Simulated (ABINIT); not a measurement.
# Quasiparticle gap of Mg2Ge (Fm-3m) in ABINIT, part 2 of 3

Wanted: ground state, empty states, screening and self-energy for Mg2Ge (Fm-3m).

ABINIT 10.8.3; PBE and many-body steps on it, plane waves. Known limits of the many-body steps: not at the basis limit; mesh may overstate the screening; no spin-orbit coupling; coarse k mesh.

So far. Step 2 (Ground state): The gap is indirect, with the least direct gap 0.91 eV higher.

The database entry behind the starting cell differs from later determinations by our own check (0.1 to 0.3 % short, probably kX units), so it need not match the best structure at ambient conditions.

### Step 3. Bands along the symmetry lines

Level of this step: DFT, PBE, plane waves, norm-conserving pseudopotentials (ABINIT).

Levels along a band path, at the cheap level, show where the edges lie and whether the meshes to come will hold them.

run.abi

```
acell 3*1.0 Angstrom
rprim 
  0.000000000000 3.189000000000 3.189000000000
  3.189000000000 0.000000000000 3.189000000000
  3.189000000000 3.189000000000 -0.000000000000
ntypat 2
znucl 12 32
natom 3
typat 1 1 2
xred 
  0.250000000000 0.250000000000 0.250000000000
  0.750000000000 0.750000000000 0.750000000000
  0.000000000000 0.000000000000 0.000000000000
pp_dirpath "pseudos"
pseudos "Mg.upf, Ge.upf"
ecut 56
iscf -2
irdden 1
kptopt 0
nkpt 50
kpt 
  0.00000000 0.00000000 0.00000000
  0.06250000 0.00000000 0.06250000
  0.12500000 0.00000000 0.12500000
  0.18750000 0.00000000 0.18750000
  0.25000000 0.00000000 0.25000000
  0.31250000 0.00000000 0.31250000
  0.37500000 0.00000000 0.37500000
  0.43750000 0.00000000 0.43750000
  0.50000000 0.00000000 0.50000000
  0.51562500 0.03125000 0.51562500
  0.53125000 0.06250000 0.53125000
  0.54687500 0.09375000 0.54687500
  0.56250000 0.12500000 0.56250000
  0.57812500 0.15625000 0.57812500
  0.59375000 0.18750000 0.59375000
  0.60937500 0.21875000 0.60937500
  0.62500000 0.25000000 0.62500000
  0.37500000 0.37500000 0.75000000
  0.32812500 0.32812500 0.65625000
  0.28125000 0.28125000 0.56250000
  0.23437500 0.23437500 0.46875000
  0.18750000 0.18750000 0.37500000
  0.14062500 0.14062500 0.28125000
  0.09375000 0.09375000 0.18750000
  0.04687500 0.04687500 0.09375000
  0.00000000 0.00000000 0.00000000
  0.06250000 0.06250000 0.06250000
  0.12500000 0.12500000 0.12500000
  0.18750000 0.18750000 0.18750000
  0.25000000 0.25000000 0.25000000
  0.31250000 0.31250000 0.31250000
  0.37500000 0.37500000 0.37500000
  0.43750000 0.43750000 0.43750000
  0.50000000 0.50000000 0.50000000
  0.50000000 0.46875000 0.53125000
  0.50000000 0.43750000 0.56250000
  0.50000000 0.40625000 0.59375000
  0.50000000 0.37500000 0.62500000
  0.50000000 0.34375000 0.65625000
  0.50000000 0.31250000 0.68750000
  0.50000000 0.28125000 0.71875000
  0.50000000 0.25000000 0.75000000
  0.50000000 0.21875000 0.71875000
  0.50000000 0.18750000 0.68750000
  0.50000000 0.15625000 0.65625000
  0.50000000 0.12500000 0.62500000
  0.50000000 0.09375000 0.59375000
  0.50000000 0.06250000 0.56250000
  0.50000000 0.03125000 0.53125000
  0.50000000 0.00000000 0.50000000
istwfk *1
nband 28
nbdbuf 2
tolwfr 1e-08
nstep 40
prtwf 0
prtvol 0
indata_prefix "in"
outdata_prefix "out"
tmpdata_prefix "tmp"
```

The run is started by

```sh
OMP_NUM_THREADS=1 mpirun -n 4 abinit run.abi > log
```

Numbers of over 12 decimals in the logs are rounded to 6 here.

Output:

```text
.Version 10.8.3 of ABINIT. v10.8.2 released Aug 2026.

 Symmetries : space group Fm -3 m (#225); Bravais cF (face-center cubic)
[... echo of the input left out ...]
== DATASET  1 ==================================================================
-   mpi_nproc: 4, omp_nthreads: 1 (-1 if OMP is not activated)

--- !DatasetInfo
iteration_state: {dtset: 1, }
dimensions: {natom: 3, nkpt: 50, mband: 28, nsppol: 1, nspinor: 1, nspden: 1, mpw: 8801, }
cutoff_energies: {ecut:  56.0, pawecutdg:  -1.0, }
electrons: {nelect:   4.20000000E+01, charge:   0.00000000E+00, occopt:   1.00000000E+00, tsmear:   1.00000000E-02, }

 Real(R)+Recip(G) space primitive vectors, cartesian coordinates (Bohr,Bohr^-1):
 R(1)=  0.0000000  6.0263366  6.0263366  G(1)= -0.0829691  0.0829691  0.0829691
 R(2)=  6.0263366  0.0000000  6.0263366  G(2)=  0.0829691 -0.0829691  0.0829691
 R(3)=  6.0263366  6.0263366  0.0000000  G(3)=  0.0829691  0.0829691 -0.0829691
 Unit cell volume ucvol=  4.3771372E+02 bohr^3
 Angles (23,13,12)=  6.00000000E+01  6.00000000E+01  6.00000000E+01 degrees

 getcut: wavevector=  0.0000  0.0000  0.0000  ngfft=  60  60  60
         ecut(hartree)=     56.000   => boxcut(ratio)=   2.08989

--- Pseudopotential description ------------------------------------------------
- Mg Generated using ONCVPSP code by D. R. Hamann
- 12.00000  10.00000  171031                  znucl, zion, pspdat
12 -101130 1 -1 1510                          pspcod,pspxc,lmax,lloc,mmax
     nproj     2     2     0
  pspatm : epsatm=    9.22893308
         --- l  ekb(1:nproj) -->
             0    2.250005   -0.808630
             1   -6.469357   -2.503313
 pspatm: atomic psp has been read  and splines computed

- Ge Generated using ONCVPSP code by D. R. Hamann
- 32.00000  22.00000  171031                  znucl, zion, pspdat
12 -101130 2 -1 1560                          pspcod,pspxc,lmax,lloc,mmax
     nproj     2     2     2
  pspatm : epsatm=   22.66992952
         --- l  ekb(1:nproj) -->
             0    4.432229   -1.788817
[...]
pspatm: atomic psp has been read  and splines computed

--------------------------------------------------------------------------------

================================================================================
 prteigrs : about to open file out_EIG
 Non-SCF case, kpt    1 (  0.00000  0.00000  0.00000), residuals and eigenvalues=
  2.35E-09  4.38E-09  7.36E-09  5.46E-09  3.53E-09  2.22E-09  1.02E-09  3.43E-09
  4.06E-09  1.01E-09  1.17E-09  2.77E-09  4.21E-09  7.10E-09  6.06E-09  4.20E-09
  9.28E-09  6.59E-09  3.33E-09  4.63E-09  4.20E-09  4.90E-09  5.13E-09  2.75E-09
  6.72E-09  4.66E-09  7.78E-09  2.30E-08
 -5.8005E+00 -3.8574E+00 -3.8574E+00 -3.8574E+00 -2.6161E+00 -2.6160E+00
 -1.3952E+00 -1.3952E+00 -1.3952E+00 -1.3947E+00 -1.3947E+00 -1.3947E+00
 -6.8688E-01 -6.8688E-01 -6.8688E-01 -6.8622E-01 -6.8622E-01 -1.7647E-01
[...]
3.31E-09  9.70E-09  3.28E-06  3.31E-05
[...]
Non-SCF case, kpt    3 (  0.12500  0.00000  0.12500), residuals and eigenvalues=
[...]
Non-SCF case, kpt   49 (  0.50000  0.03125  0.53125), residuals and eigenvalues=
[...]
Non-SCF case, kpt   50 (  0.50000  0.00000  0.50000), residuals and eigenvalues=
[...]
-6.8694E-01 -6.8680E-01 -6.8680E-01 -6.8624E-01 -6.8617E-01 -1.1373E-01
  1.5313E-02  1.0813E-01  1.0813E-01  1.8738E-01  2.0239E-01  4.7361E-01
[...]
--- !ResultsGS
iteration_state: {dtset: 1, }
comment   : Summary of ground state results
lattice_vectors:
- [  0.0000000,   6.0263366,   6.0263366, ]
- [  6.0263366,   0.0000000,   6.0263366, ]
- [  6.0263366,   6.0263366,  -0.0000000, ]
lattice_lengths: [   8.52253,    8.52253,    8.52253, ]
lattice_angles: [ 60.000,  60.000,  60.000, ] # degrees, (23, 13, 12)
lattice_volume:   4.3771372E+02
convergence: {deltae:  0.000E+00, res2:  0.000E+00, residm:  9.992E-09, diffor:  0.000E+00, }
etotal    :  -3.98466811E+02
entropy   :   0.00000000E+00
fermie    :   1.82424901E-01
cartesian_stress_tensor: null
pressure_GPa: null
xred      :
- [  2.5000E-01,   2.5000E-01,   2.5000E-01, Mg]
- [  7.5000E-01,   7.5000E-01,   7.5000E-01, Mg]
- [  0.0000E+00,   0.0000E+00,   0.0000E+00, Ge]
cartesian_forces: null
force_length_stats: {min: null, max: null, mean: null, }

 Integrated electronic density in atomic spheres:
 ------------------------------------------------
 Atom  Sphere_radius  Integrated_density
[...]
================================================================================

 ----iterations are completed or convergence reached----

 Mean square residual over all n,k,spin=   45.605E-10; max=  99.918E-10
 reduced coordinates (array xred) for    3 atoms
[...]
0.750000000000      0.750000000000      0.750000000000
       0.000000000000      0.000000000000      0.000000000000

 cartesian coordinates (angstrom) at end:
[...]
length scales=  1.889726125908  1.889726125908  1.889726125908 bohr
              =  1.000000000000  1.000000000000  1.000000000000 angstroms
 prteigrs : about to open file out_EIG
 Eigenvalues (hartree) for nkpt=  50  k points:
 kpt#   1, nband= 28, wtk=  1.00000, kpt=  0.0000  0.0000  0.0000 (reduced coord)
[...]
kpt#   2, nband= 28, wtk=  1.00000, kpt=  0.0625  0.0000  0.0625 (reduced coord)
[...]
kpt#   3, nband= 28, wtk=  1.00000, kpt=  0.1250  0.0000  0.1250 (reduced coord)
[...]
kpt#  49, nband= 28, wtk=  1.00000, kpt=  0.5000  0.0313  0.5313 (reduced coord)
[...]
0.47397    0.49193    0.51232    0.52725
 kpt#  50, nband= 28, wtk=  1.00000, kpt=  0.5000  0.0000  0.5000 (reduced coord)
[...]
-1.39524   -1.39462   -1.39462   -1.39457   -0.68694   -0.68680   -0.68680   -0.68624
  -0.68617   -0.11373    0.01531    0.10813    0.10813    0.18738    0.20239    0.47361
   0.47361    0.51031    0.51442    0.52701

== END DATASET(S) ==============================================================
================================================================================

 -outvars: echo values of variables after computation  --------
            nband          28
             nkpt          50
          spgroup         225
 [... the other variables as echoed above ...]

 Calculation completed.
```

Elapsed: 58 s, on 4 MPI ranks of Arm Neoverse V1, shared host; peak memory 0.51 GiB.

Numbers from this step:

| Quantity | Value |
| --- | --- |
| gap | 0.1350 eV |
| k of the valence top | 0, 0, 0 |
| k of the conduction bottom | 0.5, 0, 0.5 |
| least direct gap | 1.045 eV |

The gap is 0.135 eV, as in the run before at this level.

Electronic bands along the path, in eV, zero at the top of the highest filled band:

| point | band 18 | band 19 | band 20 | band 21 | band 22 | band 23 | band 24 | band 25 |
| --- | --- | --- | --- | --- | --- | --- | --- | --- |
| Γ | -9.77 | 0.00 | 0.00 | 0.00 | 1.05 | 2.81 | 2.81 | 2.81 |
| halfway | -9.10 | -2.73 | -1.30 | -1.30 | 1.37 | 1.74 | 5.12 | 5.12 |
| X | -8.06 | -4.55 | -2.02 | -2.02 | 0.14 | 0.54 | 7.92 | 7.92 |
| halfway | -8.05 | -4.44 | -2.67 | -1.94 | 0.38 | 1.35 | 7.19 | 7.23 |
| U | -8.08 | -4.11 | -3.52 | -1.69 | 0.70 | 3.13 | 6.06 | 6.10 |
| jump to K | -8.08 | -4.11 | -3.52 | -1.69 | 0.70 | 3.13 | 6.06 | 6.10 |
| halfway | -9.04 | -3.17 | -2.01 | -0.40 | 2.28 | 3.61 | 3.67 | 3.70 |
| Γ | -9.77 | 0.00 | 0.00 | 0.00 | 1.05 | 2.81 | 2.81 | 2.81 |
| halfway | -9.27 | -3.01 | -0.45 | -0.45 | 1.40 | 3.25 | 3.25 | 4.78 |
| L | -8.52 | -4.87 | -0.74 | -0.74 | 1.01 | 2.75 | 2.75 | 4.84 |
| halfway | -8.30 | -4.48 | -2.61 | -1.52 | 2.26 | 2.37 | 4.73 | 5.33 |
| W | -8.03 | -3.69 | -3.69 | -2.72 | 2.78 | 3.73 | 3.78 | 3.78 |
| halfway | -8.04 | -4.33 | -2.73 | -2.43 | 1.13 | 1.64 | 5.87 | 6.34 |
| X | -8.06 | -4.55 | -2.02 | -2.02 | 0.14 | 0.54 | 7.92 | 7.92 |

The electronic bands as a text plot (rows in eV, shown from -8.0 to 4.1 only):

```
    3.9 |                     +++++++      +         +   +++
    3.4 |  ++             +      ++      ++++       +    + +
    2.8 |++              +         ++++++++  +++++++   ++++ +
    2.3 |  +++                  +++                 +++++  +
    1.8 |    +++        +     ++   ++    ++         ++      ++
    1.3 | +   ++       +    ++       +  +  +++++  ++         ++
    0.8 |+      +++++ +  +++          ++        ++            +++
    0.3 |         +++++++                                      ++
   -0.2 |**                     ************
   -0.7 | ****                **   ***  *   ********
   -1.2 |  ** **           ***   **      **       ****
   -1.7 |       ***    ****        **               * **
   -2.2 |    *     ****         *          *         *  *    ****
   -2.7 |     **       **     ** **                   *  ******
   -3.2 |       **       *  **  *           *          **   *
   -3.7 |                 ******             **          ***
   -4.2 |         ***  ****                    *       **   ***
   -4.7 |            **                         *******        **
   -5.2 |
   -5.7 |
   -6.2 |
   -6.7 |
   -7.2 |
   -7.7 |
         Γ           X  U|K            Γ         L        W     X
```

### Step 4. Empty states on the mesh, 4×4×4 mesh, 75 bands

The sums over transitions need many empty states on a uniform mesh; this step solves for them.

run.abi

```
acell 3*1.0 Angstrom
rprim 
  0.000000000000 3.189000000000 3.189000000000
  3.189000000000 0.000000000000 3.189000000000
  3.189000000000 3.189000000000 -0.000000000000
ntypat 2
znucl 12 32
natom 3
typat 1 1 2
xred 
  0.250000000000 0.250000000000 0.250000000000
  0.750000000000 0.750000000000 0.750000000000
  0.000000000000 0.000000000000 0.000000000000
pp_dirpath "pseudos"
pseudos "Mg.upf, Ge.upf"
ecut 56
ngkpt 4 4 4
nshiftk 1
shiftk 0 0 0
kptopt 1
chksymbreak 0
iscf -2
irdden 1
istwfk *1
nband 75
nbdbuf 6
tolwfr 1e-09
nstep 60
prtvol 0
indata_prefix "in"
outdata_prefix "out"
tmpdata_prefix "tmp"
```

Output:

```text
.Version 10.8.3 of ABINIT. v10.8.2 released Aug 2026.

 Symmetries : space group Fm -3 m (#225); Bravais cF (face-center cubic)
[... echo of the input left out ...]
== DATASET  1 ==================================================================
-   mpi_nproc: 4, omp_nthreads: 1 (-1 if OMP is not activated)

--- !DatasetInfo
iteration_state: {dtset: 1, }
dimensions: {natom: 3, nkpt: 8, mband: 75, nsppol: 1, nspinor: 1, nspden: 1, mpw: 8801, }
cutoff_energies: {ecut:  56.0, pawecutdg:  -1.0, }
electrons: {nelect:   4.20000000E+01, charge:   0.00000000E+00, occopt:   1.00000000E+00, tsmear:   1.00000000E-02, }

 Real(R)+Recip(G) space primitive vectors, cartesian coordinates (Bohr,Bohr^-1):
 R(1)=  0.0000000  6.0263366  6.0263366  G(1)= -0.0829691  0.0829691  0.0829691
 R(2)=  6.0263366  0.0000000  6.0263366  G(2)=  0.0829691 -0.0829691  0.0829691
 R(3)=  6.0263366  6.0263366  0.0000000  G(3)=  0.0829691  0.0829691 -0.0829691
 Unit cell volume ucvol=  4.3771372E+02 bohr^3
 Angles (23,13,12)=  6.00000000E+01  6.00000000E+01  6.00000000E+01 degrees

 getcut: wavevector=  0.0000  0.0000  0.0000  ngfft=  60  60  60
         ecut(hartree)=     56.000   => boxcut(ratio)=   2.08989

--- Pseudopotential description ------------------------------------------------
- Mg Generated using ONCVPSP code by D. R. Hamann
- 12.00000  10.00000  171031                  znucl, zion, pspdat
12 -101130 1 -1 1510                          pspcod,pspxc,lmax,lloc,mmax
     nproj     2     2     0
  pspatm : epsatm=    9.22893308
         --- l  ekb(1:nproj) -->
             0    2.250005   -0.808630
             1   -6.469357   -2.503313
 pspatm: atomic psp has been read  and splines computed

- Ge Generated using ONCVPSP code by D. R. Hamann
- 32.00000  22.00000  171031                  znucl, zion, pspdat
12 -101130 2 -1 1560                          pspcod,pspxc,lmax,lloc,mmax
     nproj     2     2     2
  pspatm : epsatm=   22.66992952
         --- l  ekb(1:nproj) -->
             0    4.432229   -1.788817
[...]
pspatm: atomic psp has been read  and splines computed

--------------------------------------------------------------------------------

================================================================================
 prteigrs : about to open file out_EIG
 Non-SCF case, kpt    1 (  0.00000  0.00000  0.00000), residuals and eigenvalues=
  7.85E-10  2.37E-10  2.46E-10  4.25E-10  6.69E-10  8.16E-10  4.37E-10  4.95E-10
  7.34E-10  3.83E-10  4.12E-10  4.94E-10  9.25E-10  5.83E-10  3.76E-10  2.09E-10
  5.72E-10  3.60E-10  1.96E-10  7.98E-10  2.56E-10  3.09E-10  3.52E-10  1.76E-10
[...]
-5.8005E+00 -3.8574E+00 -3.8574E+00 -3.8574E+00 -2.6161E+00 -2.6160E+00
 -1.3952E+00 -1.3952E+00 -1.3952E+00 -1.3947E+00 -1.3947E+00 -1.3947E+00
 -6.8688E-01 -6.8688E-01 -6.8688E-01 -6.8622E-01 -6.8622E-01 -1.7647E-01
[...]
1.3645E+00  1.3645E+00  1.3645E+00  1.3735E+00  1.3735E+00  1.3735E+00
  1.3920E+00  1.4779E+00  1.4861E+00  1.4861E+00  1.4861E+00  1.5138E+00
[...]
prteigrs : prtvol=0 or 1, do not print more k-points.

--- !ResultsGS
iteration_state: {dtset: 1, }
comment   : Summary of ground state results
lattice_vectors:
- [  0.0000000,   6.0263366,   6.0263366, ]
- [  6.0263366,   0.0000000,   6.0263366, ]
- [  6.0263366,   6.0263366,  -0.0000000, ]
lattice_lengths: [   8.52253,    8.52253,    8.52253, ]
lattice_angles: [ 60.000,  60.000,  60.000, ] # degrees, (23, 13, 12)
lattice_volume:   4.3771372E+02
convergence: {deltae:  0.000E+00, res2:  0.000E+00, residm:  9.976E-10, diffor:  0.000E+00, }
etotal    :  -3.98466811E+02
entropy   :   0.00000000E+00
fermie    :   1.82424901E-01
cartesian_stress_tensor: null
pressure_GPa: null
xred      :
- [  2.5000E-01,   2.5000E-01,   2.5000E-01, Mg]
- [  7.5000E-01,   7.5000E-01,   7.5000E-01, Mg]
- [  0.0000E+00,   0.0000E+00,   0.0000E+00, Ge]
cartesian_forces: null
force_length_stats: {min: null, max: null, mean: null, }

 Integrated electronic density in atomic spheres:
 ------------------------------------------------
 Atom  Sphere_radius  Integrated_density
[...]
================================================================================

 ----iterations are completed or convergence reached----

 Mean square residual over all n,k,spin=   41.118E-11; max=  99.760E-11
 reduced coordinates (array xred) for    3 atoms
[...]
0.000000000000      0.000000000000      0.000000000000

 cartesian coordinates (angstrom) at end:
    1      1.594500     1.594500     1.594500
    2      4.783500     4.783500     4.783500
    3      0.000000     0.000000     0.000000
 length scales=  1.889726125908  1.889726125908  1.889726125908 bohr
              =  1.000000000000  1.000000000000  1.000000000000 angstroms
 prteigrs : about to open file out_EIG
 Eigenvalues (hartree) for nkpt=   8  k points:
 kpt#   1, nband= 75, wtk=  0.01563, kpt=  0.0000  0.0000  0.0000 (reduced coord)
[...]
1.35383    1.35383    1.35707    1.35707    1.36446    1.36446    1.36446    1.37355
   1.37355    1.37355    1.39199    1.47791    1.48608    1.48608    1.48608    1.51383
   1.51383    1.51383    1.72622
 prteigrs : prtvol=0 or 1, do not print more k-points.

== END DATASET(S) ==============================================================
================================================================================

 -outvars: echo values of variables after computation  --------
            nband          75
             nkpt           8
          spgroup         225
 [... the other variables as echoed above ...]

 Calculation completed.
```

It took 34 s on 4 MPI ranks; peak memory 0.42 GiB.

Numbers from this step:

```yaml
gap: 0.1350 eV
k_of_the_valence_top: 0, 0, 0
k_of_the_conduction_bottom: 0.5, 0.5, 0
least_direct_gap: 1.045 eV
k_points_computed: 8
lowest_point_of_the_top_converged_band_above_the_valence_top: 35.47 eV
```

On this mesh the gap is 0.135 eV.

### Step 5. Screening, 4×4×4 mesh, 69 bands, screening to 108.8 eV

The RPA dielectric matrix is built and inverted for each q.

This step: RPA screening on PBE, plane waves, norm-conserving pseudopotentials.

run.abi: that of step 4 with these lines changed.

```diff
@@ -21,10 +21,11 @@
 chksymbreak 0
-iscf -2
-irdden 1
 istwfk *1
-nband 75
-nbdbuf 6
-tolwfr 1e-09
-nstep 60
-prtvol 0
+occopt 1
+irdwfk 1
+optdriver 3
+nband 69
+ecuteps 4
+inclvkb 2
+awtr 1
+symchi 1
 indata_prefix "in"
```

Output:

```text
.Version 10.8.3 of ABINIT. v10.8.2 released Aug 2026.

 Symmetries : space group Fm -3 m (#225); Bravais cF (face-center cubic)
[... echo of the input left out ...]
== DATASET  1 ==================================================================
-   mpi_nproc: 4, omp_nthreads: 1 (-1 if OMP is not activated)

--- !DatasetInfo
iteration_state: {dtset: 1, }
dimensions: {natom: 3, nkpt: 8, mband: 69, nsppol: 1, nspinor: 1, nspden: 1, mpw: 8801, }
cutoff_energies: {ecut:  56.0, pawecutdg:  -1.0, }
electrons: {nelect:   4.20000000E+01, charge:   0.00000000E+00, occopt:   1.00000000E+00, tsmear:   1.00000000E-02, }

 SCREENING: Calculation of the susceptibility and dielectric matrices

 Based on a program developped by R.W. Godby, V. Olevano, G. Onida, and L. Reining.
 Incorporated in ABINIT by V. Olevano, G.-M. Rignanese, and M. Torrent.
.Using double precision arithmetic ; gwpc =  8

[... cell and pseudopotentials left out ...]
--------------------------------------------------------------------------------

 ==== K-mesh for the wavefunctions ====
 Number of points in the irreducible wedge :     8
[... list of points left out ...]
 Together with 48 symmetry operations and time-reversal symmetry
 yields    64 points in the full Brillouin Zone.

 ==== Q-mesh for the screening function ====
 Number of points in the irreducible wedge :     8
[... list of points left out ...]
 Together with 48 symmetry operations and time-reversal symmetry
 yields    64 points in the full Brillouin Zone.

 setmesh: FFT mesh size selected  =    40x   40x   40
          total number of points  =        64000

 vcoul_init : cutoff-mode = AUXILIARY_FUNCTION
 q-points for optical limit:   1
     1)      0.000010    0.000020    0.000030

- screening: taking advantage of time-reversal symmetry
- Maximum band index for partially occupied states nbvw = 21
- Remaining bands to be divided among processors   nbcw = 48
- Number of bands treated by each node ~12

 Number of electrons calculated from density =   42.0000; Expected =   42.0000
 average of density, n =  0.095953
 r_s =    1.3550
 omega_plasma =   29.8803 [eV]

 calculating chi0 at frequencies [eV] :
  1    0.000000E+00    0.000000E+00
  2    0.000000E+00    2.988031E+01

--------------------------------------------------------------------------------
  q-point number  1        q = ( 0.000000, 0.000000, 0.000000) [r.l.u.]
--------------------------------------------------------------------------------
[... chi0 elements left out ...]
 For q-point:  0.000010 0.000020 0.000030
  dielectric constant =  37.2176
  dielectric constant without local fields =  41.9456

  Average fulfillment of the sum rule on Im[epsilon] for q-point    1 :     25.62  [%]
[... wings left out ...]
  q-point number  2        q = ( 0.250000, 0.000000, 0.000000) [r.l.u.]
--------------------------------------------------------------------------------
[... chi0 elements left out ...]
  Average fulfillment of the sum rule on Im[epsilon] for q-point    2 :     30.42  [%]

 [... 6 further q-points ...]
```

Run time: 60 s. Hardware: 4 MPI ranks; peak memory 1.8 GiB.

Numbers from this step:

- ε∞ with local fields, on this mesh, along the program's q direction: 37.22
- the same without local fields: 41.95
- plasma frequency: 29.88 eV
- plane waves in the screening matrix: 169

Local fields lower ε∞ by 11 %.

(Part 2 of 3 ends here.)

[Paths, hosts, dates, memory and timing lines, banners, echoed tables and standing remarks are left out of the program output.]

[Logs are printed without paths, hosts, clocks, repeated set-up lines and the standing remarks that a program may print on its own settings, such as how far it seeks lower states.]

[Runs of the session that timed out or met a known fault of the program may be left out.]

[Hosts, paths, dates, database ids (printed as entryN), source tags and the programs' standing remarks are cut or masked in the printed files.]

[G0W0 gaps are taken among the corrected bands and points alone; a level outside them can change the order at an edge.]

[Where the unnamed code stands beside ABINIT at settings called matched, ABINIT's density can come from a denser mesh and the files from another edition; pairs whose starting gaps differed by over 0.03 eV were left out, so agreement reads better than it is.]
